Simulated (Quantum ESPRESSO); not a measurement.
# Sn K ELNES/XANES of SnSb (Stistaite, R-3m) from DFT, part 3 of 3

What does one-electron theory with a core hole give for the Sn K edge of SnSb (Stistaite, R-3m)?

Quantum ESPRESSO 7.5; X-ray absorption near-edge structure, plane-wave PAW LDA, one-electron final states by a Lanczos continued fraction.

So far. Step 3 (Spectrum without a core hole, Sn atom 2): Main maxima below 30 eV (height): 6.2 eV (1.11) and 26.2 eV (1.23). A K edge sees empty p states on the absorber. Step 7 (Spectrum with XCH, Sn atom 2): Main maxima below 30 eV (height): 4.7 eV (1.10) and 24.9 eV (1.22). 

The database entry behind the starting cell is an old determination (1935), so it need not match the best structure at ambient conditions.

## 9. Supercell with FCH, Sn atom 2

Level of this step: plane-wave PAW DFT, LDA, scalar-relativistic, self-consistent field (Quantum ESPRESSO).

The holes are 6.1 Å apart. The excited electron is left out and a uniform background balances the charge.

Changed against the first core-hole run: core hole to FCH.

File scf.in:

```
&control
   calculation='scf', prefix='x', pseudo_dir='../pp', outdir='tmp', tprnfor=.true.
/
&system
   ibrav=0, nat=8, ntyp=3, nbnd=47
   ecutwfc=47, ecutrho=280
   occupations='smearing', smearing='mv', degauss=0.015
   tot_charge=1
/
&electrons
   conv_thr=8.0e-08, electron_maxstep=120
   mixing_beta=0.5
/
ATOMIC_SPECIES
Sb 1.0 Sb.lda-n-kjpaw.UPF
Sn0 1.0 Sn.lda-dn-kjpaw-1sch.UPF
Sn 1.0 Sn.lda-dn-kjpaw.UPF
CELL_PARAMETERS angstrom
  -4.30682936 2.48654909 -3.57374739
  4.30682936 2.48654909 -3.57374739
  0.00000000 -4.97309819 -3.57374739
ATOMIC_POSITIONS crystal
Sb   0.50000000 0.50000000 0.50000000
Sb   0.00000000 0.50000000 0.00000000
Sb   0.50000000 0.00000000 0.00000000
Sb   0.00000000 0.00000000 0.50000000
Sn0  0.00000000 0.00000000 0.00000000
Sn   0.50000000 0.00000000 0.50000000
Sn   0.00000000 0.50000000 0.50000000
Sn   0.50000000 0.50000000 0.00000000
K_POINTS automatic
4 4 4 0 0 0
```

Launch:

```bash
OMP_NUM_THREADS=1 mpirun --oversubscribe --bind-to none -np 4 pw.x -nk 4 -in scf.in > scf.out
```

The program printed:

```text
     [... banner and references ...]
[banner, memory and clock lines left out]
using ibrav=0 with symmetry is DISCOURAGED, use correct ibrav instead

     G-vector sticks info

     bravais-lattice index     =            0
     lattice parameter (alat)  =      11.5727  a.u.
     unit-cell volume          =    1549.6243 (a.u.)^3
     number of atoms/cell      =            8
     number of atomic types    =            3
     number of electrons       =        76.00
     number of Kohn-Sham states=           47
     kinetic-energy cutoff     =      47.0000  Ry
     charge density cutoff     =     280.0000  Ry
     scf convergence threshold =      8.0E-08
     mixing beta               =       0.5000
     number of iterations used =            8  plain     mixing
     Exchange-correlation= SLA  PZ   NOGX NOGC
                           (   1   1   0   0   0   0   0)

     celldm(1)=  11.572683  celldm(2)=   0.000000  celldm(3)=   0.000000
     celldm(4)=   0.000000  celldm(5)=   0.000000  celldm(6)=   0.000000

     crystal axes: (cart. coord. in units of alat)
               a(1) = (  -0.703271   0.406033  -0.583564 )
               a(2) = (   0.703271   0.406033  -0.583564 )
               a(3) = (   0.000000  -0.812067  -0.583564 )

     reciprocal axes: (cart. coord. in units 2 pi/alat)
               b(1) = ( -0.710964  0.410475 -0.571202 )
               b(2) = (  0.710964  0.410475 -0.571202 )
               b(3) = ( -0.000000 -0.820950 -0.571202 )

     PseudoPot. #1 for Sb:     Pseudo is Projector augmented-wave + core cor, Zval =  5.0

     PseudoPot. #2 for Sn:     Pseudo is Projector augmented-wave + core cor, Zval = 15.0

[...]
Davidson diagonalization with overlap
     ethr =  2.29E-09,  avg # of iterations =  2.2

     End of self-consistent calculation

          k = 0.0000 0.0000-0.0000 (  8415 PWs)   bands (ev):

   -20.9635 -20.9635 -20.9542 -20.9510 -20.9510 -13.1336 -13.1091 -13.1091
   -13.1024 -13.1024 -13.0895 -13.0895 -13.0893 -13.0849 -13.0707 -13.0701
   -13.0701 -13.0685 -13.0681 -13.0681  -3.7983  -1.4951  -1.0607  -1.0607
     1.2711   2.5466   2.5466   2.9497   2.9522   2.9522   4.9364   5.0208
     5.0208   5.3178   5.3387   5.3387   5.4276   7.1406   7.3327   7.3327
    10.7969  10.7979  10.7979  12.3864  12.3864  12.4530  13.5371

     [... bands of 12 further k-points ...]

     the Fermi energy is     7.8732 ev

!    total energy              =   -3065.28266937 Ry
     total all-electron energy =    -99033.146030 Ry
     estimated scf accuracy    <       0.00000007 Ry
     smearing contrib. (-TS)   =       0.00233309 Ry
     internal energy E=F+TS    =   -3065.28500246 Ry

     The total energy is F=E-TS. E is the sum of the following terms:
     one-electron contribution =    -280.84939126 Ry
     hartree contribution      =     191.13007758 Ry
     xc contribution           =    -239.71193478 Ry
     ewald contribution        =    -415.25949757 Ry
     one-center paw contrib.   =   -2320.59425642 Ry

     convergence has been achieved in   8 iterations

     Forces acting on atoms (cartesian axes, Ry/au):

     atom    1 type  1   force =     0.00000000    0.00000000   -0.00000000
     atom    2 type  1   force =     0.00000000    0.00000000    0.00000000
     atom    3 type  1   force =    -0.00000000    0.00000000   -0.00000000
[...]
atom    7 type  3   force =    -0.00000000   -0.00000000    0.00000000
     atom    8 type  3   force =    -0.00000000   -0.00000000   -0.00000000

     Total force =     0.000000     Total SCF correction =     0.000000

     XML data file, charge density, pseudopotentials, collected wavefunctions
```

The job ended after 32 s (4 MPI ranks of Intel Xeon Platinum 8488C (Sapphire Rapids), shared host; peak memory 0.25 GiB; 2.1 min of CPU time).

Energy with the hole: -1347414.594 eV, cores included.

## 10. Spectrum with FCH, Sn atom 2

Changed against the first core-hole run: core hole to FCH.

File xspectra.in:

```
&input_xspectra
   calculation='xanes_dipole', edge='K'
   prefix='x', outdir='tmp', xiabs=2, xe0=7.8732
   xonly_plot=.false., x_save_file='xanes.sav'
   xniter=3000, xcheck_conv=20, xerror=0.005
   xcoordcrys=.false., xepsilon(1)=1, xepsilon(2)=0, xepsilon(3)=0
/
&plot
   xnepoint=501, xemin=-10, xemax=70, terminator=.true., cut_occ_states=.true.
   xgamma=0.4
/
&pseudos
   filecore='../Sn.wfc'
/
&cut_occ
   cut_desmooth=0.1, cut_stepl=0.05, cut_stepu=0.05, cut_ierror=1e-5
/
4 4 4 0 0 0
```

Launch:

```bash
OMP_NUM_THREADS=1 mpirun --oversubscribe --bind-to none -np 4 xspectra.x -nk 4 -in xspectra.in > xspectra.out
```

The program printed:

```text
     [... banner and references ...]
Reading input_file

     calculation: xanes_dipole

     xepsilon  [cartesian coordinates]:   1.000000   0.000000   0.000000

     xonly_plot: FALSE
        => complete calculation: Lanczos + spectrum plot

     filecore (core-wavefunction file): ../Sn.wfc

     main plot parameters:
        cut_occ_states: TRUE
        gamma_mode:  constant
        -> using xgamma [eV]:  0.40
        xemin [eV]: -10.00
        xemax [eV]:  70.00
        xnepoint:  501
        xe0 [eV]:   7.873200 (energy zero read in input file)

[...]
x_save_file name:
     ->  xanes.sav
     x_save_file version:  2

     ... End STEP 1 ...

     ... Begin STEP 2 ...

     The spectrum is calculated using the following parameters:
        xe0 [eV]:    7.8732
        the occupied states are elimintate from the spectrum
        xemin [eV]: -10.00
        xemax [eV]:  70.00
        xnepoint:  501
        constant broadening parameter [eV]:    0.400
        Core level energy [eV]: -0.2920E+05
         (from electron binding energy of neutral atoms in X-ray data booklet)

     Cross-section successfully written in xanes.dat

     ... End STEP 2 ...

                                END JOB XSpectra
```

It took 3 min on 4 MPI ranks; peak memory 0.18 GiB; 12 min of CPU time.

```
E (eV)  first run  this run
  -2.0       0.50      0.50
  -1.0       0.61      0.61
   0.0       0.73      0.73
   1.0       0.85      0.85
   2.0       0.96      0.96
   3.0       1.04      1.04
   4.0       1.09      1.10
   5.0       1.10      1.11
   6.0       1.08      1.10
   7.0       1.05      1.06
   8.0       1.01      1.02
   9.0       0.98      0.99
  10.0       0.97      0.97
  11.0       0.96      0.96
  12.0       0.96      0.96
  13.0       0.96      0.96
  14.0       0.96      0.96
  15.0       0.98      0.97
  16.0       0.99      0.99
  17.0       1.02      1.01
  18.0       1.04      1.03
  19.0       1.07      1.06
  20.0       1.10      1.09
  21.0       1.14      1.12
  22.0       1.17      1.16
  23.0       1.20      1.19
  24.0       1.21      1.21
  25.0       1.22      1.21
  26.0       1.21      1.21
  27.0       1.20      1.20
  28.0       1.18      1.18
  29.0       1.15      1.16
  30.0       1.13      1.13
  31.0       1.12      1.12
  32.0       1.10      1.10
```

Against the first run the r.m.s. difference is 1 %. The highest intensity below 24 eV stays at 23.9 eV.

The photon energy of the zero moves by -0.17 eV.

## 11. Reference energy of the supercell

The cell and mesh change for the next run, so it gets a reference energy of its own.

File scf.in:

```
&control
   calculation='scf', prefix='x', pseudo_dir='../pp', outdir='tmp', tprnfor=.true.
/
&system
   ibrav=0, nat=4, ntyp=2, nbnd=23
   ecutwfc=47, ecutrho=280
   occupations='smearing', smearing='mv', degauss=0.015
/
&electrons
   conv_thr=4.0e-08, electron_maxstep=120
   mixing_beta=0.5
/
ATOMIC_SPECIES
Sb 1.0 Sb.lda-n-kjpaw.UPF
Sn 1.0 Sn.lda-dn-kjpaw.UPF
CELL_PARAMETERS angstrom
  -2.15341468 3.72982364 0.00000000
  2.15341468 3.72982364 0.00000000
  -2.15341468 1.24327455 -7.14749479
ATOMIC_POSITIONS crystal
Sb   0.50000000 0.75000000 0.25000000
Sb   0.50000000 0.25000000 0.75000000
Sn   0.00000000 0.00000000 0.00000000
Sn   0.00000000 0.50000000 0.50000000
K_POINTS automatic
7 7 7 0 0 0
```

Launch:

```bash
OMP_NUM_THREADS=1 mpirun --oversubscribe --bind-to none -np 4 pw.x -nk 4 -in scf.in > scf.out
```

The program printed:

```text
     [... banner and references ...]
[banner, memory and clock lines left out]
Found identity + ( -0.0000  0.5000 -0.5000) symmetry
     This is a supercell, fractional translations are disabled
     using ibrav=0 with symmetry is DISCOURAGED, use correct ibrav instead

     G-vector sticks info

     bravais-lattice index     =            0
     lattice parameter (alat)  =       8.1387  a.u.
     unit-cell volume          =     774.8121 (a.u.)^3
[...]
atom    1 type  1   force =    -0.00000000    0.00000000   -0.00000028
     atom    2 type  1   force =    -0.00000000    0.00000000    0.00000028
     atom    3 type  2   force =     0.00000000    0.00000000   -0.00000000
     atom    4 type  2   force =    -0.00000000   -0.00000000   -0.00000000

     Total force =     0.000000     Total SCF correction =     0.000001
     SCF correction compared to forces is large: reduce conv_thr to get better values

     XML data file, charge density, pseudopotentials, collected wavefunctions
[key lines of the parts left out:]
!    total energy              =   -1535.93808108 Ry
the Fermi energy is     8.0398 ev
convergence has been achieved in   8 iterations
```

The job ended after 16 s (4 MPI ranks; peak memory 0.15 GiB).

## 12. Supercell with XCH, Sn atom 2

A smaller cell brings the holes closer; here they are 4.3 Å apart.

Changed against the first core-hole run: supercell atoms from 8 to 4.

scf.in, as its differences from that of step 11:

```diff
@@ -4,3 +4,3 @@
 &system
-   ibrav=0, nat=4, ntyp=2, nbnd=23
+   ibrav=0, nat=4, ntyp=3, nbnd=24
    ecutwfc=47, ecutrho=280
@@ -14,2 +14,3 @@
 Sb 1.0 Sb.lda-n-kjpaw.UPF
+Sn0 1.0 Sn.lda-dn-kjpaw-1sch.UPF
 Sn 1.0 Sn.lda-dn-kjpaw.UPF
@@ -22,3 +23,3 @@
 Sb   0.50000000 0.25000000 0.75000000
-Sn   0.00000000 0.00000000 0.00000000
+Sn0  0.00000000 0.00000000 0.00000000
 Sn   0.00000000 0.50000000 0.50000000
```

The program printed:

```text
     [... banner and references ...]
[banner, memory and clock lines left out]
using ibrav=0 with symmetry is DISCOURAGED, use correct ibrav instead

     G-vector sticks info

     bravais-lattice index     =            0
     lattice parameter (alat)  =       8.1387  a.u.
     unit-cell volume          =     774.8121 (a.u.)^3
     number of atoms/cell      =            4
     number of atomic types    =            3
[...]
convergence has been achieved in   7 iterations

     Forces acting on atoms (cartesian axes, Ry/au):

     atom    1 type  1   force =    -0.00000000   -0.00000000   -0.00196090
     atom    2 type  1   force =     0.00000000    0.00000000    0.00196090
     atom    3 type  2   force =     0.00000000    0.00000000    0.00000000
     atom    4 type  3   force =     0.00000000   -0.00000000   -0.00000000

     Total force =     0.002773     Total SCF correction =     0.000083

     XML data file, charge density, pseudopotentials, collected wavefunctions
[key lines of the parts left out:]
!    total energy              =   -1528.73838095 Ry
the Fermi energy is     8.3471 ev
```

Elapsed: 16 s, on 4 MPI ranks; peak memory 0.15 GiB; 65 s of CPU time.

## 13. Spectrum with XCH, Sn atom 2

Changed against the first core-hole run: supercell atoms from 8 to 4.

xspectra.in, as its differences from that of step 10:

```diff
@@ -2,3 +2,3 @@
    calculation='xanes_dipole', edge='K'
-   prefix='x', outdir='tmp', xiabs=2, xe0=7.8732
+   prefix='x', outdir='tmp', xiabs=2, xe0=8.3471
    xonly_plot=.false., x_save_file='xanes.sav'
@@ -17,2 +17,2 @@
 /
-4 4 4 0 0 0
+7 7 7 0 0 0
```

Launch:

```bash
OMP_NUM_THREADS=1 mpirun --oversubscribe --bind-to none -np 4 xspectra.x -nk 4 -in xspectra.in > xspectra.out
```

The program printed:

```text
     [... banner and references ...]
Reading input_file

     calculation: xanes_dipole

     xepsilon  [cartesian coordinates]:   1.000000   0.000000   0.000000

     xonly_plot: FALSE
        => complete calculation: Lanczos + spectrum plot

     filecore (core-wavefunction file): ../Sn.wfc

     main plot parameters:
        cut_occ_states: TRUE
        gamma_mode:  constant
        -> using xgamma [eV]:  0.40
        xemin [eV]: -10.00
        xemax [eV]:  70.00
        xnepoint:  501
        xe0 [eV]:   8.347100 (energy zero read in input file)

[...]
x_save_file name:
     ->  xanes.sav
     x_save_file version:  2

     ... End STEP 1 ...

     ... Begin STEP 2 ...

     The spectrum is calculated using the following parameters:
        xe0 [eV]:    8.3471
        the occupied states are elimintate from the spectrum
        xemin [eV]: -10.00
        xemax [eV]:  70.00
        xnepoint:  501
        constant broadening parameter [eV]:    0.400
        Core level energy [eV]: -0.2920E+05
         (from electron binding energy of neutral atoms in X-ray data booklet)

     Cross-section successfully written in xanes.dat

     ... End STEP 2 ...

                                END JOB XSpectra
```

Wall time 3.5 min (4 MPI ranks); peak memory 0.12 GiB.

These settings depart from the first run's and aren't meant as converged.

The scaled spectrum changes by 1 % r.m.s. The highest intensity below 24 eV stays at 23.9 eV.

| E (eV) | first run | this run |
| --- | --- | --- |
| -2.0 | 0.50 | 0.53 |
| -0.5 | 0.67 | 0.70 |
| 1.0 | 0.85 | 0.89 |
| 2.5 | 1.01 | 1.02 |
| 4.0 | 1.09 | 1.09 |
| 5.5 | 1.09 | 1.09 |
| 7.0 | 1.05 | 1.05 |
| 8.5 | 0.99 | 0.99 |
| 10.0 | 0.97 | 0.95 |
| 11.5 | 0.96 | 0.94 |
| 13.0 | 0.96 | 0.94 |
| 14.5 | 0.97 | 0.96 |
| 16.0 | 0.99 | 0.99 |
| 17.5 | 1.03 | 1.03 |
| 19.0 | 1.07 | 1.07 |
| 20.5 | 1.12 | 1.12 |
| 22.0 | 1.17 | 1.16 |
| 23.5 | 1.21 | 1.19 |
| 25.0 | 1.22 | 1.20 |
| 26.5 | 1.21 | 1.19 |
| 28.0 | 1.18 | 1.16 |
| 29.5 | 1.14 | 1.13 |
| 31.0 | 1.12 | 1.11 |

## 14. What the core hole does

Both curves are counted from their own zero, so only the shift of weight within the empty states shows.

```
E (eV)  no hole   XCH
  -2.0     0.46  0.50
  -1.0     0.55  0.61
   0.0     0.66  0.73
   1.0     0.78  0.85
   2.0     0.89  0.96
   3.0     0.98  1.04
   4.0     1.05  1.09
   5.0     1.10  1.10
   6.0     1.11  1.08
   7.0     1.10  1.05
   8.0     1.08  1.01
   9.0     1.04  0.98
  10.0     1.02  0.97
  11.0     1.00  0.96
  12.0     0.98  0.96
  13.0     0.98  0.96
  14.0     0.97  0.96
  15.0     0.98  0.98
  16.0     0.99  0.99
  17.0     1.00  1.02
  18.0     1.02  1.04
  19.0     1.05  1.07
  20.0     1.08  1.10
  21.0     1.11  1.14
  22.0     1.14  1.17
  23.0     1.18  1.20
  24.0     1.20  1.21
  25.0     1.22  1.22
  26.0     1.23  1.21
  27.0     1.23  1.20
  28.0     1.21  1.18
  29.0     1.20  1.15
  30.0     1.18  1.13
  31.0     1.16  1.12
  32.0     1.14  1.10
```

With each curve scaled to its own mean, the area from −2 to 6 eV with the hole is 7.2 against 6.8, and the centre of weight from −1 to 20 eV moves by -0.1 eV (first and strongest maxima below 20 eV: 6.2 eV (1.11) without the hole, 4.7 eV (1.10) with it), a small effect on these measures.

## 15. Runs not followed above

These runs aren't followed: redraws of a spectrum that repeat one shown, runs with a planted fault or a state judged unsound, or a program's part that gave no sound spectrum.

| program | step | status | elapsed |
| --- | --- | --- | --- |
| Quantum ESPRESSO | no core hole, redrawn | converged | 9.8 s |
| Quantum ESPRESSO | spectrum with XCH, redrawn | converged | 3.2 s |

## 16. Outcome

| Quantity | Value |
| --- | --- |
| absorber and edge | Sn K, atom 2 of the ground-state input (counted from 1) |
| surroundings | 6 Sb at 3.06 Å (octahedral, site symmetry -3m) |
| highest intensity below 24 eV | 23.9 eV above the zero, height 1.21 |

What this shows: The Sn K edge of atom 2, with 6 Sb at 3.06 Å (octahedral, site symmetry -3m), has its main maxima at 4.7 eV (1.10) and 24.9 eV (1.22) above the zero (Lorentzian half width 4.25 eV (not a setting of the program: the run's 0.4 eV curve was folded afterwards with a further Lorentzian)). With each curve scaled to its own mean, the area from −2 to 6 eV with the hole is 7.2 against 6.8, and the centre of weight from −1 to 20 eV moves by -0.1 eV (first and strongest maxima below 20 eV: 6.2 eV (1.11) without the hole, 4.7 eV (1.10) with it), a small effect on these measures. Changing the core hole to FCH alters the shape by 1 % r.m.s., so the result is insensitive to this choice. A cell with holes 4.3 Å apart changes the curve by 1 % r.m.s. (1 % after the best shift). The holes are only 6.1 Å apart, so the shape is probably not converged with cell size; no larger cell was run here. Lifetime broadening is put in by hand, and intensities beyond about 20 eV depend on it and on the partial waves. The structure is a published determination, not relaxed.

[Banner, clock and machine lines of the logs are left out without a mark of their own.]

[Logs are printed without paths, hosts, clocks, repeated set-up lines and the standing remarks that a program may print on its own settings, such as how far it seeks lower states.]

[Hosts, paths, dates, database ids (printed as entryN), source tags and the programs' standing remarks are cut or masked in the printed files.]

[Lists of maxima count a maximum above −3 eV only where it reaches 4 % of the highest in the window and stands out from its surroundings by 2 % of it (1.5 % where it reaches 55 %); shoulders and weaker maxima are passed over, and of the rest the first, up to two pre-edge ones and the few strongest are named.]
